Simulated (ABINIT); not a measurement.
KF (Carobbiite), treated twice.

```xyz
2
Lattice="0.0000 2.6719 2.6719 2.6719 0.0000 2.6719 2.6719 2.6719 0.0000" Properties=species:S:1:pos:R:3 pbc="T T T"
K     0.0000    0.0000    0.0000
F     2.6719    2.6719    2.6719
```

The cell and positions come from the Crystallography Open Database and are kept as given unless a step says otherwise.

The first (ABINIT, G0W0 on LDA, norm-conserving files, 4×4×4 mesh, 43 bands, screening to 106.1 eV, Godby-Needs plasmon pole) moved the gap on the mesh from 5.82 eV to 9.83 eV.

What gap does the second give (ABINIT, evGW on LDA, norm-conserving files, 4×4×4 mesh, 43 bands, screening to 106.1 eV, Godby-Needs plasmon pole, carried to self-consistency)?

11.55 eV, that is +1.72 eV from the first. Updating W too weakens the screening and widens the gap further.

The 4×4×4 mesh is coarse for this cell, which bears on the long-range parts of exchange and screening.

In the updated screening the q = 0 part is built from Kohn-Sham bands under a rigid shift, the other q from the quasiparticle levels.

Wall times in the study that this comes from, which may hold more runs than are used here (ABINIT, LDA, KF, 2 atoms, cutoff 36 Ha), all on 4 MPI ranks of Arm Neoverse N1, shared host:

| run | k-mesh | bands | screening cutoff | frequencies | runs | wall time |
| --- | --- | --- | --- | --- | --- | --- |
| SCF | 6×6×6 | – | – | – | 1 | 10 s |
| states at fixed density | 4×4×4 | 47 | – | – | 1 | 11 s |
| screening | 4×4×4 | 43 | 3.9 Ha | plasmon pole | 1 | 10 s |
| G0W0 self-energy | 4×4×4 | 43 | 3.9 Ha | plasmon pole | 1 | 4.3 s |
| screening, one cycle | 4×4×4 | 43 | 3.9 Ha | plasmon pole | 8 | 4.2 to 9 s each |
| evGW self-energy, one cycle | 4×4×4 | 43 | 3.9 Ha | plasmon pole | 4 | 36 to 37 s each |

Each time is that of one step. Some steps read the files of earlier runs, which need not all be listed here.

[Paths, hosts, dates, memory and timing lines, banners, echoed tables and standing remarks are left out of the program output.]

[Logs are printed without paths, hosts, clocks, repeated set-up lines and the standing remarks that a program may print on its own settings, such as how far it seeks lower states.]

[Runs of the session that timed out or met a known fault of the program may be left out.]

[Hosts, paths, dates, database ids (printed as entryN), source tags and the programs' standing remarks are cut or masked in the printed files.]

[G0W0 gaps are taken among the corrected bands and points alone; a level outside them can change the order at an edge.]

[Where the unnamed code stands beside ABINIT at settings called matched, ABINIT's density can come from a denser mesh and the files from another edition; pairs whose starting gaps differed by over 0.03 eV were left out, so agreement reads better than it is.]
